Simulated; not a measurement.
## Charge state 0 of V_F in KPF6 (R-3)

Wanted: the geometry of V_F at charge 0 in KPF6 (R-3), and the states that it brings. We take a cell of 64 host atoms with 1 F taken out.

Program: an electronic-structure code. Level of theory: plane-wave PAW DFT, PBEsol; relaxation and single points of a defect supercell. Results are calculated unless marked as measured.

## (1) The starting structure

The cell holds 63 atoms: 8 K, 8 P and 47 F. Cell: a = 9.665 Å, b = 9.665 Å, c = 9.665 Å, α = 98.2°, β = 98.2°, γ = 98.2°. It derives from KPF6 (space group R-3). Nearest the centre at fractional (0.624, 0.463, 0.613): P57 at 1.63 Å, F32 at 2.29 Å, F51 at 2.29 Å, F14 at 2.31 Å, F37 at 2.31 Å, K41 at 2.91 Å, K56 at 2.91 Å, F44 at 2.94 Å.

Coordinates:

```xyz
63
Lattice="7.3059 4.2181 4.7174 -7.3059 4.2181 4.7174 0.0000 -8.4361 4.7174" Properties=species:S:1:pos:R:3 pbc="T T T"
K     0.0000    0.0000    3.5380
P     0.0000    0.0000    0.0000
F    -2.4695    1.5192    3.3042
F    -0.0809   -2.8983    3.3042
F    -2.5505   -1.3791    3.7719
F     0.0809    2.8983    3.7719
F     2.4695   -1.5192    3.7719
F     2.5505    1.3791    3.3042
K     0.0000   -4.2181    5.8967
P     0.0000   -4.2181    2.3587
F    -2.4695   -2.6988    5.6629
F    -0.0809   -7.1163    5.6629
F    -2.5505   -5.5971    6.1306
F     0.0809   -1.3198    6.1306
F     2.4695   -5.7373    6.1306
F     2.5505   -2.8390    5.6629
K    -3.6529    2.1090    5.8967
P    -3.6529    2.1090    2.3587
F    -6.1225    3.6283    5.6629
F    -3.7339   -0.7893    5.6629
F    -6.2034    0.7300    6.1306
F    -3.5720    5.0073    6.1306
F    -1.1834    0.5898    6.1306
F    -1.1025    3.4881    5.6629
K    -3.6529   -2.1090    8.2554
P    -3.6529   -2.1090    4.7174
F    -6.1225   -0.5898    8.0216
F    -3.7339   -5.0073    8.0216
F    -6.2034   -3.4881    8.4893
F    -3.5720    0.7893    8.4893
F    -1.1834   -3.6283    8.4893
F    -1.1025   -0.7300    8.0216
K     3.6529    2.1090    5.8967
P     3.6529    2.1090    2.3587
F     1.1834    3.6283    5.6629
F     3.5720   -0.7893    5.6629
F     1.1025    0.7300    6.1306
F     3.7339    5.0073    6.1306
F     6.1225    0.5898    6.1306
F     6.2034    3.4881    5.6629
K     3.6529   -2.1090    8.2554
P     3.6529   -2.1090    4.7174
F     3.5720   -5.0073    8.0216
F     1.1025   -3.4881    8.4893
F     3.7339    0.7893    8.4893
F     6.1225   -3.6283    8.4893
F     6.2034   -0.7300    8.0216
K     0.0000    4.2181    8.2554
P     0.0000    4.2181    4.7174
F    -2.4695    5.7373    8.0216
F    -0.0809    1.3198    8.0216
F    -2.5505    2.8390    8.4893
F     0.0809    7.1163    8.4893
F     2.4695    2.6988    8.4893
F     2.5505    5.5971    8.0216
K     0.0000    0.0000   10.6141
P     0.0000    0.0000    7.0761
F    -2.4695    1.5192   10.3803
F    -0.0809   -2.8983   10.3803
F    -2.5505   -1.3791   10.8480
F     0.0809    2.8983   10.8480
F     2.4695   -1.5192   10.8480
F     2.5505    1.3791   10.3803
```

Screening for the image-charge correction: ε∞ = (1.88, 1.88, 1.92), ε0 = (7.64, 7.64, 5.17), computed on the host (DFPT, PBEsol).

The cell's shortest repeat is 9.7 Å.

The run is spin-polarised, with the moment locked to 1 μB.

## (2) Geometry, PBEsol

The atoms start from small random displacements. Forces are taken at one point at (¼, ¼, ¼). The electron count is odd, so at least one spin is unpaired; this run locks the moment at 1 μB.

Input file q0_M1.relax/input.yaml:

```yaml
crystal:
  lattice:
    - [3.65294278, 2.1090275, 2.35869553]
    - [-3.65294278, 2.1090275, 2.35869553]
    - [0.0, -4.218055, 2.35869553]
  atoms:
    - { symbol: K, position: [0.5, 0.5, 0.5] }
    - { symbol: P, position: [0.0, 0.0, 0.0] }
    - { symbol: F, position: [0.24899503, 0.92503078, 0.22683984] }
    - { symbol: F, position: [0.22683984, 0.24899503, 0.92503078] }
    - { symbol: F, position: [0.07496922, 0.77316016, 0.75100497] }
    - { symbol: F, position: [0.77316016, 0.75100497, 0.07496922] }
    - { symbol: F, position: [0.75100497, 0.07496922, 0.77316016] }
    - { symbol: F, position: [0.92503078, 0.22683984, 0.24899503] }
  supercell: [2, 2, 2]
  defects: [{ vacancy: 42 }]
basis:
  ecutwfc: 420
  xc_grid: 2
hamiltonian:
  xc: pbesol
kpoints:
  mp_grid: { grid: [1, 1, 1], shift: [0.25, 0.25, 0.25] }
magnetization:
  spin_polarized: true
  initial_magnetization: 1
  spin_locking: { lock_magnetization: hard }
scf:
  occupations: { method: fixed }
  max_iter: 80
output:
  forces: true
  charged_corrections: { epsilon: [1.88, 1.88, 1.92], static_epsilon: [7.64, 7.64, 5.17] }
relax:
  f_tol: 0.02
  max_steps: 80
  random_displacement: { seed: 2103 }
checkpoint:
  write: "../q0_M1.relax.run"
  compress: false
  write_wavefunctions: true
  write_every: 100000
```

On the command line:

```
$ dft run input.yaml --threads 4 --pin off --max-ram 6594MiB --backend cpu --events-out ev --progress --plain --runs-dir out
```

Numbers of over 12 decimals in the logs are rounded to 6 here.

What it wrote:

```text
[... repeated set-up lines and file paths are left out, and long positions are rounded to six places ...]
Engine: dft, aarch64-unknown-linux-gnu
Pseudopotentials: kind: paw
Pseudopotential: K, paw, valence charge 9, recommended cutoff 420 eV (normal), K.paw
Pseudopotential: P, paw, valence charge 5, recommended cutoff 420 eV (normal), P.paw
Pseudopotential: F, paw, valence charge 7, recommended cutoff 420 eV (normal), F.paw
Functional definition: PBEsol
  exchange = pbesol_x
  correlation = pbesol_c
Crystal: 63 atoms, lattice volume = 872.244 Å³
Basis set: ecut = 420 eV, 17013 PW (Γ), exchange–correlation on 144×144×144 points (8 copies of the dense FFT grid, shifted against one another)
Bands: 284, of which v1, the nominal top of the filled ones, is band 221 counted from 1 (220 counted from 0)
Symmetry: 1 space group operations
k-points: 1
Non-local potential: K, projectors of the file, l = 0: 3, l = 1: 2, l = 2: 2
Non-local potential: P, projectors of the file, l = 0: 2, l = 1: 2, l = 2: 2
Non-local potential: F, projectors of the file, l = 0: 2, l = 1: 2, l = 2: 1
PAW form: soft (Blöchl's): semilocal exchange-correlation on the pseudo side does not see the compensation charge
PAW frozen core: K, regenerated for the run's functional, and the local potential with it (the file was generated under x = pbe(κ = 0.804, μ = 0.219515), c = pbe(β = 0.066725))
PAW frozen core: P, regenerated for the run's functional, and the local potential with it (the file was generated under x = pbe(κ = 0.804, μ = 0.219515), c = pbe(β = 0.066725))
PAW frozen core: F, regenerated for the run's functional, and the local potential with it (the file was generated under x = pbe(κ = 0.804, μ = 0.219515), c = pbe(β = 0.066725))
PAW one-centre angular grid: K, 110 points (default); XC on 64 Gauss nodes
PAW one-centre angular grid: P, 110 points (default); XC on 64 Gauss nodes
PAW one-centre angular grid: F, 110 points (default); XC on 64 Gauss nodes
Initial density: superposition of atomic densities (chi_scale 0.1, normalization cell, long waves kept (reshape's long-wave potential 0.16 eV rms))
Starting moments: Σ|m| = 1 μB on 63 of 63 sites
Initial wavefunctions: pseudopotential atomic-orbital guess
Functional: x = pbesol(κ = 0.804, μ = 0.123457), c = pbesol(β = 0.046)
SCF iter   1: F=—  HF=-55740.895043 eV  |F-HF|=—  |Δ(HF+E_count)|=         —  Δρ=3.60e-2 (↑3.57e-2 ↓3.60e-2)  dr2=6.24e1  dr2_m=1.87e-1  M=1.000 μB ∫|m|=1.047 μB  β_m=0.30  ethr=3.10e-3  ⟨swp⟩=10.0  Hψ=2076  notcnv=0  defer=126
preconditioner: auto → Resta (q_TF=auto, 2.435 Å⁻¹)  ε∞=3.2  [insulator: Δε(μ)=1.874 eV  Ē_g=16.895 eV  n_scr=212 (ndim 8)  ℏωp=25.3 eV  f_vac=0.080  ε∞_Penn≈3.2]
spin=Collinear: Resta preconditioning applied to the charge; magnetization (m = ρ↑ − ρ↓) channel mixes plain (no charge-response kernel on spin).
SCF iter   2: F=—  HF=-55726.579463 eV  |F-HF|=—  |Δ(HF+E_count)|=    1.43e1  Δρ=2.48e-2 (↑2.46e-2 ↓2.48e-2)  dr2=3.08e1  dr2_m=1.36e-1  M=1.000 μB ∫|m|=1.040 μB  β_m=0.63  ethr=3.10e-3  ⟨swp⟩=7.0  Hψ=1070  notcnv=0  defer=122
SCF iter   3: F=—  HF=-55712.540108 eV  |F-HF|=—  |Δ(HF+E_count)|=    1.40e1  Δρ=5.27e-3 (↑5.27e-3 ↓5.22e-3)  dr2=1.34e0  dr2_m=2.02e-3  M=1.000 μB ∫|m|=1.035 μB  β_m=0.81  ethr=3.10e-3  ⟨swp⟩=6.0  Hψ=1306  notcnv=0  defer=122
SCF iter   4: F=—  HF=-55712.112021 eV  |F-HF|=—  |Δ(HF+E_count)|=   4.28e-1  Δρ=3.91e-3 (↑3.91e-3 ↓3.84e-3)  dr2=3.07e-1  dr2_m=4.66e-4  M=1.000 μB ∫|m|=1.027 μB  β_m=0.73  ethr=3.05e-4  ⟨swp⟩=5.0  Hψ=935  notcnv=0  defer=123
SCF iter   5: F=—  HF=-55712.038841 eV  |F-HF|=—  |Δ(HF+E_count)|=   7.32e-2  Δρ=8.90e-4 (↑8.75e-4 ↓8.90e-4)  dr2=1.92e-2  dr2_m=2.87e-5  M=1.000 μB ∫|m|=1.025 μB  β_m=0.75  ethr=6.95e-5  ⟨swp⟩=3.5  Hψ=877  notcnv=0  defer=123
SCF iter   6: F=—  HF=-55712.045169 eV  |F-HF|=—  |Δ(HF+E_count)|=   6.33e-3  Δρ=2.96e-4 (↑2.96e-4 ↓2.96e-4)  dr2=2.45e-3  dr2_m=5.84e-6  M=1.000 μB ∫|m|=1.024 μB  β_m=0.83  ethr=4.35e-6  ⟨swp⟩=3.5  Hψ=854  notcnv=0  defer=123
SCF iter   7: F=—  HF=-55712.049134 eV  |F-HF|=—  |Δ(HF+E_count)|=   3.96e-3  Δρ=2.09e-4 (↑2.09e-4 ↓2.06e-4)  dr2=9.05e-4  dr2_m=1.76e-6  M=1.000 μB ∫|m|=1.024 μB  β_m=0.70  ethr=5.56e-7  ⟨swp⟩=3.0  Hψ=1002  notcnv=0  defer=123
SCF iter   8: F=—  HF=-55712.049066 eV  |F-HF|=—  |Δ(HF+E_count)|=   6.80e-5  Δρ=4.56e-5 (↑4.56e-5 ↓4.21e-5)  dr2=4.78e-5  dr2_m=6.23e-7  M=1.000 μB ∫|m|=1.024 μB  β_m=0.84  ethr=2.05e-7  ⟨swp⟩=2.0  Hψ=944  notcnv=0  defer=123
SCF iter   9: F=-55712.049117 eV  HF=-55712.049121 eV  |F-HF|=3.87e-6  |Δ(HF+E_count)|=   5.56e-5  Δρ=2.04e-5 (↑2.04e-5 ↓2.00e-5)  dr2=9.00e-6  dr2_m=8.45e-9  M=1.000 μB ∫|m|=1.024 μB  ethr=2.27e-9  ⟨swp⟩=5.0  Hψ=1746  notcnv=0
SCF 1 converged in 9 iterations: F = -55712.049117 eV  dr2 = 9.00e-6
  greatest PAW one-centre occupation: 0.986 electrons in one spin orbital (limit 2), on the K atom at site 55 (counted from 0), in its partial waves of l = 0
relax step   1: F+E_penalty+E_count = -55712.04911747 eV  Δ(F+E_penalty+E_count) = +0.000e0 eV  max|allowed force component| = 3.585e0 eV/Å  Δτ_max = 0.0000 Å  (9 SCF iters, dr2 threshold 1.00e-5 eV, accepted)
[... the SCF cycles and remarks between the steps are left out from here to the last step ...]
relax step   2: F+E_penalty+E_count = -55713.55014484 eV  Δ(F+E_penalty+E_count) = -1.501e0 eV  max|allowed force component| = 2.560e0 eV/Å  Δτ_max = 0.1912 Å  (7 SCF iters, dr2 threshold 1.00e-4 eV, accepted)
relax step   3: F+E_penalty+E_count = -55714.54070591 eV  Δ(F+E_penalty+E_count) = -9.906e-1 eV  max|allowed force component| = 1.064e0 eV/Å  Δτ_max = 0.1432 Å  (7 SCF iters, dr2 threshold 1.00e-4 eV, accepted)
relax step   4: F+E_penalty+E_count = -55714.70636270 eV  Δ(F+E_penalty+E_count) = -1.657e-1 eV  max|allowed force component| = 1.621e-1 eV/Å  Δτ_max = 0.2000 Å  (7 SCF iters, dr2 threshold 1.00e-4 eV, accepted)
relax step   5: F+E_penalty+E_count = -55714.73037287 eV  Δ(F+E_penalty+E_count) = -2.401e-2 eV  max|allowed force component| = 5.262e-2 eV/Å  Δτ_max = 0.1175 Å  (7 SCF iters, dr2 threshold 1.64e-6 eV, accepted)
relax step   6: F+E_penalty+E_count = -55714.73256556 eV  Δ(F+E_penalty+E_count) = -2.193e-3 eV  max|allowed force component| = 3.089e-2 eV/Å  Δτ_max = 0.0286 Å  (7 SCF iters, accepted)
relax step   7: F+E_penalty+E_count = -55714.73320375 eV  Δ(F+E_penalty+E_count) = -6.382e-4 eV  max|allowed force component| = 2.547e-2 eV/Å  Δτ_max = 0.0255 Å  (7 SCF iters, accepted)
SCF iter   1: F=—  HF=-55714.731707 eV  |F-HF|=—  |Δ(HF+E_count)|=         —  Δρ=6.95e-4 (↑6.55e-4 ↓6.95e-4)  dr2=3.32e-3  dr2_m=1.76e-4  M=1.000 μB ∫|m|=1.035 μB  β_m=0.30  ethr=6.28e-6  ⟨swp⟩=6.0  Hψ=1233  notcnv=0  defer=123
SCF iter   2: F=—  HF=-55714.731523 eV  |F-HF|=—  |Δ(HF+E_count)|=   1.83e-4  Δρ=4.79e-4 (↑4.50e-4 ↓4.79e-4)  dr2=1.43e-3  dr2_m=9.12e-5  M=1.000 μB ∫|m|=1.035 μB  β_m=0.59  ethr=7.53e-7  ⟨swp⟩=2.0  Hψ=592  notcnv=0  defer=123
SCF iter   3: F=—  HF=-55714.731497 eV  |F-HF|=—  |Δ(HF+E_count)|=   2.68e-5  Δρ=5.59e-5 (↑5.54e-5 ↓5.59e-5)  dr2=2.89e-5  dr2_m=2.07e-6  M=1.000 μB ∫|m|=1.035 μB  β_m=0.66  ethr=3.24e-7  ⟨swp⟩=2.5  Hψ=791  notcnv=0  defer=123
SCF iter   4: F=—  HF=-55714.733354 eV  |F-HF|=—  |Δ(HF+E_count)|=   1.86e-3  Δρ=1.51e-5 (↑1.51e-5 ↓1.48e-5)  dr2=4.78e-6  dr2_m=6.96e-8  M=1.000 μB ∫|m|=1.035 μB  β_m=0.63  ethr=6.56e-9  ⟨swp⟩=2.5  Hψ=898  notcnv=0  defer=123
SCF iter   5: F=—  HF=-55714.733354 eV  |F-HF|=—  |Δ(HF+E_count)|=   3.40e-7  Δρ=5.74e-6 (↑5.74e-6 ↓5.73e-6)  dr2=6.81e-7  dr2_m=1.05e-8  M=1.000 μB ∫|m|=1.035 μB  β_m=0.75  ethr=1.08e-9  ⟨swp⟩=2.5  Hψ=878  notcnv=0  defer=122
SCF iter   6: F=—  HF=-55714.733354 eV  |F-HF|=—  |Δ(HF+E_count)|=   1.75e-7  Δρ=1.94e-6 (↑1.79e-6 ↓1.94e-6)  dr2=1.04e-7  dr2_m=7.21e-10  M=1.000 μB ∫|m|=1.035 μB  β_m=0.77  ethr=2.27e-11  ⟨swp⟩=4.5  Hψ=1705  notcnv=0
SCF iter   7: F=-55714.733354 eV  HF=-55714.733354 eV  |F-HF|=1.08e-8  |Δ(HF+E_count)|=   1.40e-8  Δρ=9.19e-7 (↑9.19e-7 ↓8.98e-7)  dr2=1.96e-8  dr2_m=1.13e-10  M=1.000 μB ∫|m|=1.035 μB  ethr=2.27e-11  ⟨swp⟩=4.0  Hψ=1448  notcnv=0
SCF 8 converged in 7 iterations: F = -55714.733354 eV  dr2 = 1.96e-8
relax step   8: F+E_penalty+E_count = -55714.73335401 eV  Δ(F+E_penalty+E_count) = -1.503e-4 eV  max|allowed force component| = 1.070e-2 eV/Å  Δτ_max = 0.0118 Å  (7 SCF iters, accepted)
NSCF: frozen V_eff on 1 k-points
the band table was solved once a step of the walk had ended and its energy, with any forces and stress, was formed, with the checks that follow a solve (2613 applications of the Hamiltonian). They found nothing against the state; [...]
SCF converged after 7 iterations
Stability checked in part: among states of this total moment the steps that led to this state did not find it unstable. No probe was made; neither looks for a lower state of another moment (fixed_total_moment; see scf.lower_state_search)
Magnetization: 1.0000 μB (221.0000 up, 220.0000 down)
Absolute magnetization: 1.0423 μB (∫|ρ↑−ρ↓|, with the PAW one-centre terms)
Spin contamination: 0.0014 ħ² per cell (⟨S²⟩ above its minimum at these occupations)
Per-site moments (μB) at R_I (Å): [(0.000500747, 1.163894), (4.363757803736766e-6, 0.669600), (1.3119751637583255e-5, 0.671871), [... 60 left out ...]
Free energy (F): -55714.733354 eV
Harris-Foulkes:  -55714.733354 eV  (|F-HF|=1.08e-8)
Internal energy: -55714.733354 eV  (E = F + TS)
E sigma→0 (E₀):  -55714.733354 eV
Fermi energy:    4.195943 (↑ 4.195943, ↓ 0.353601) eV
--- Per-component energies (eV) ---
  E_band       = -3458.392460
  E_kinetic    = 12402.381134
  E_local      = -37778.656971  (includes V_loc(G=0)·N_el)
  E_nonlocal   = 3798.437961
  E_hartree    = 14049.958608
  E_xc         = -5269.875702
  E_vxc        = -6585.715251  (∫ρ·V_xc dr)
  E_paw        = -19631.290428  (= ΣΔE_a)
  E_vpaw       = -3394.852391  (= ΣTr[D̂ρ^β])
  E_aug_tail   = 0.097084  (compensation charges beyond the density's cutoff)
  E_ewald      = -23289.011694
  E_core_change = 3.226654  (= ΣΔE_core)
  E_smearing   = -0.000000  (= −TS)
  E_closure    = 0.000000  (closes the sum)
  Σ components = -55714.733354   (vs F -55714.733354, Δ=0.00e0)
--- Forces (eV/Å), atoms counted from 1 ---
  atom   1  K     -0.00264886     0.00318042     0.00271532
  atom   2  P     -0.00126204     0.00088147     0.00275487
  [... 11 atoms left out ...]
  atom  14  F     -0.00177981    -0.00018974    -0.00086360
  [... 17 atoms left out ...]
  atom  32  F      0.00588543     0.00214684    -0.00359141
  [... 4 atoms left out ...]
  atom  37  F     -0.00373636    -0.00456116    -0.00121719
  [... 3 atoms left out ...]
  atom  41  K     -0.00121208    -0.00151572     0.00577666
  [... 2 atoms left out ...]
  atom  44  F      0.00060990     0.00213754    -0.00075862
  atom  45  F      0.00222985    -0.00095877     0.00197470
  [... 5 atoms left out ...]
  atom  51  F     -0.00262586    -0.00534843    -0.00170506
  [... 4 atoms left out ...]
  atom  56  K      0.00002645    -0.00255006    -0.00296138
  atom  57  P      0.00070162     0.00677086     0.00667951
  [... 4 atoms left out ...]
  atom  62  F      0.00125669    -0.00048111     0.00405393
  [... 1 atom left out ...]
  max |Σ_I F_I| component: 4.71e-5 eV/Å
--- Band table (eV) ---
  k-point 0 ↑: bands = ["-25.2289", "-25.1706", "-25.1215", "-25.1125", [... 276 left out ...] "13.4699", "13.4887", "13.4946", "13.5709"]
  k-point 0 ↓: bands = ["-25.2282", "-25.1706", "-25.1207", "-25.1118", [... 276 left out ...] "13.4855", "13.5017", "13.5202", "13.5792"]
--- Relaxed structure (8 steps of the walk, 8 accepted, 0 SCFs on fresh bases) ---
  F+E_penalty+E_count = -55714.73335401 eV   max|allowed force component| = 1.070e-2 eV/Å
  atoms:
    - { symbol: K, position: [0.249134, 0.249201, 0.248758] }
    - { symbol: P, position: [0.000509, -0.002316, 0.001040] }
    [... 11 atoms left out ...]
    - { symbol: F, position: [0.371442, 0.375543, 0.529114] }
    [... 17 atoms left out ...]
    - { symbol: F, position: [0.468718, 0.614288, 0.632992] }
    [... 4 atoms left out ...]
    - { symbol: F, position: [0.529961, 0.383426, 0.364601] }
    [... 3 atoms left out ...]
    - { symbol: K, position: [0.757307, 0.239890, 0.757667] }
    [... 2 atoms left out ...]
    - { symbol: F, position: [0.542280, 0.392433, 0.864670] }
    - { symbol: F, position: [0.870768, 0.384518, 0.540758] }
    [... 5 atoms left out ...]
    - { symbol: F, position: [0.626651, 0.622068, 0.469115] }
    [... 4 atoms left out ...]
    - { symbol: K, position: [0.748243, 0.754513, 0.749091] }
    - { symbol: P, position: [0.497911, 0.499337, 0.497786] }
    [... 4 atoms left out ...]
    - { symbol: F, position: [0.877690, 0.531206, 0.885301] }
    [... 1 atom left out ...]
```

Run time: 2.5 min. Hardware: 4 threads of Arm Neoverse V2, shared host; peak memory 2.8 GiB; 9.8 min of CPU time.

Step by step:

```tsv
step	energy less that of the first step (eV)	largest force component (eV/Å)
1	0.0000	3.5851
2	-1.5010	2.5597
3	-2.4916	1.0642
4	-2.6572	0.1621
5	-2.6813	0.0526
6	-2.6834	0.0309
7	-2.6841	0.0255
8	-2.6842	0.0107
```

The atoms that moved most (Å, from the sites as typed, ahead of the random displacement, the mean shift of all atoms taken out):

```tsv
atom	dx	dy	dz	length
F45	-0.184	-0.055	-0.014	0.192
F11	-0.081	-0.134	-0.043	0.163
F14	-0.113	0.009	-0.109	0.157
F23	-0.059	0.069	0.117	0.148
K41	0.125	-0.075	0.025	0.148
F5	-0.019	-0.137	-0.042	0.145
F51	0.112	-0.008	0.084	0.141
F44	-0.010	0.138	0.001	0.138
```

The largest force component ends at 0.0107 eV/Å, within the tolerance of 0.02 eV/Å. The energy fell by 2.68 eV, counted from the randomly displaced start.

The atoms nearest to the centre after the run:

```tsv
atom	distance (Å)
P57	1.649
F51	2.222
F32	2.255
F37	2.419
F14	2.450
F45	2.751
F44	2.803
K56	2.941
```

(Part 1 of 2 ends here.)

[Logs are printed without paths, hosts, clocks, repeated set-up lines and the standing remarks that a program may print on its own settings, such as how far it seeks lower states.]

[Hosts, paths, dates, database ids (printed as entryN), source tags and the programs' standing remarks are cut or masked in the printed files.]

[A defect's name tells the site on which it was built; relaxed atoms can leave that site.]

[For some hosts the program warned that the k-mesh of the response run may be too coarse for force constants and the static dielectric constant; such warnings are not shown here.]
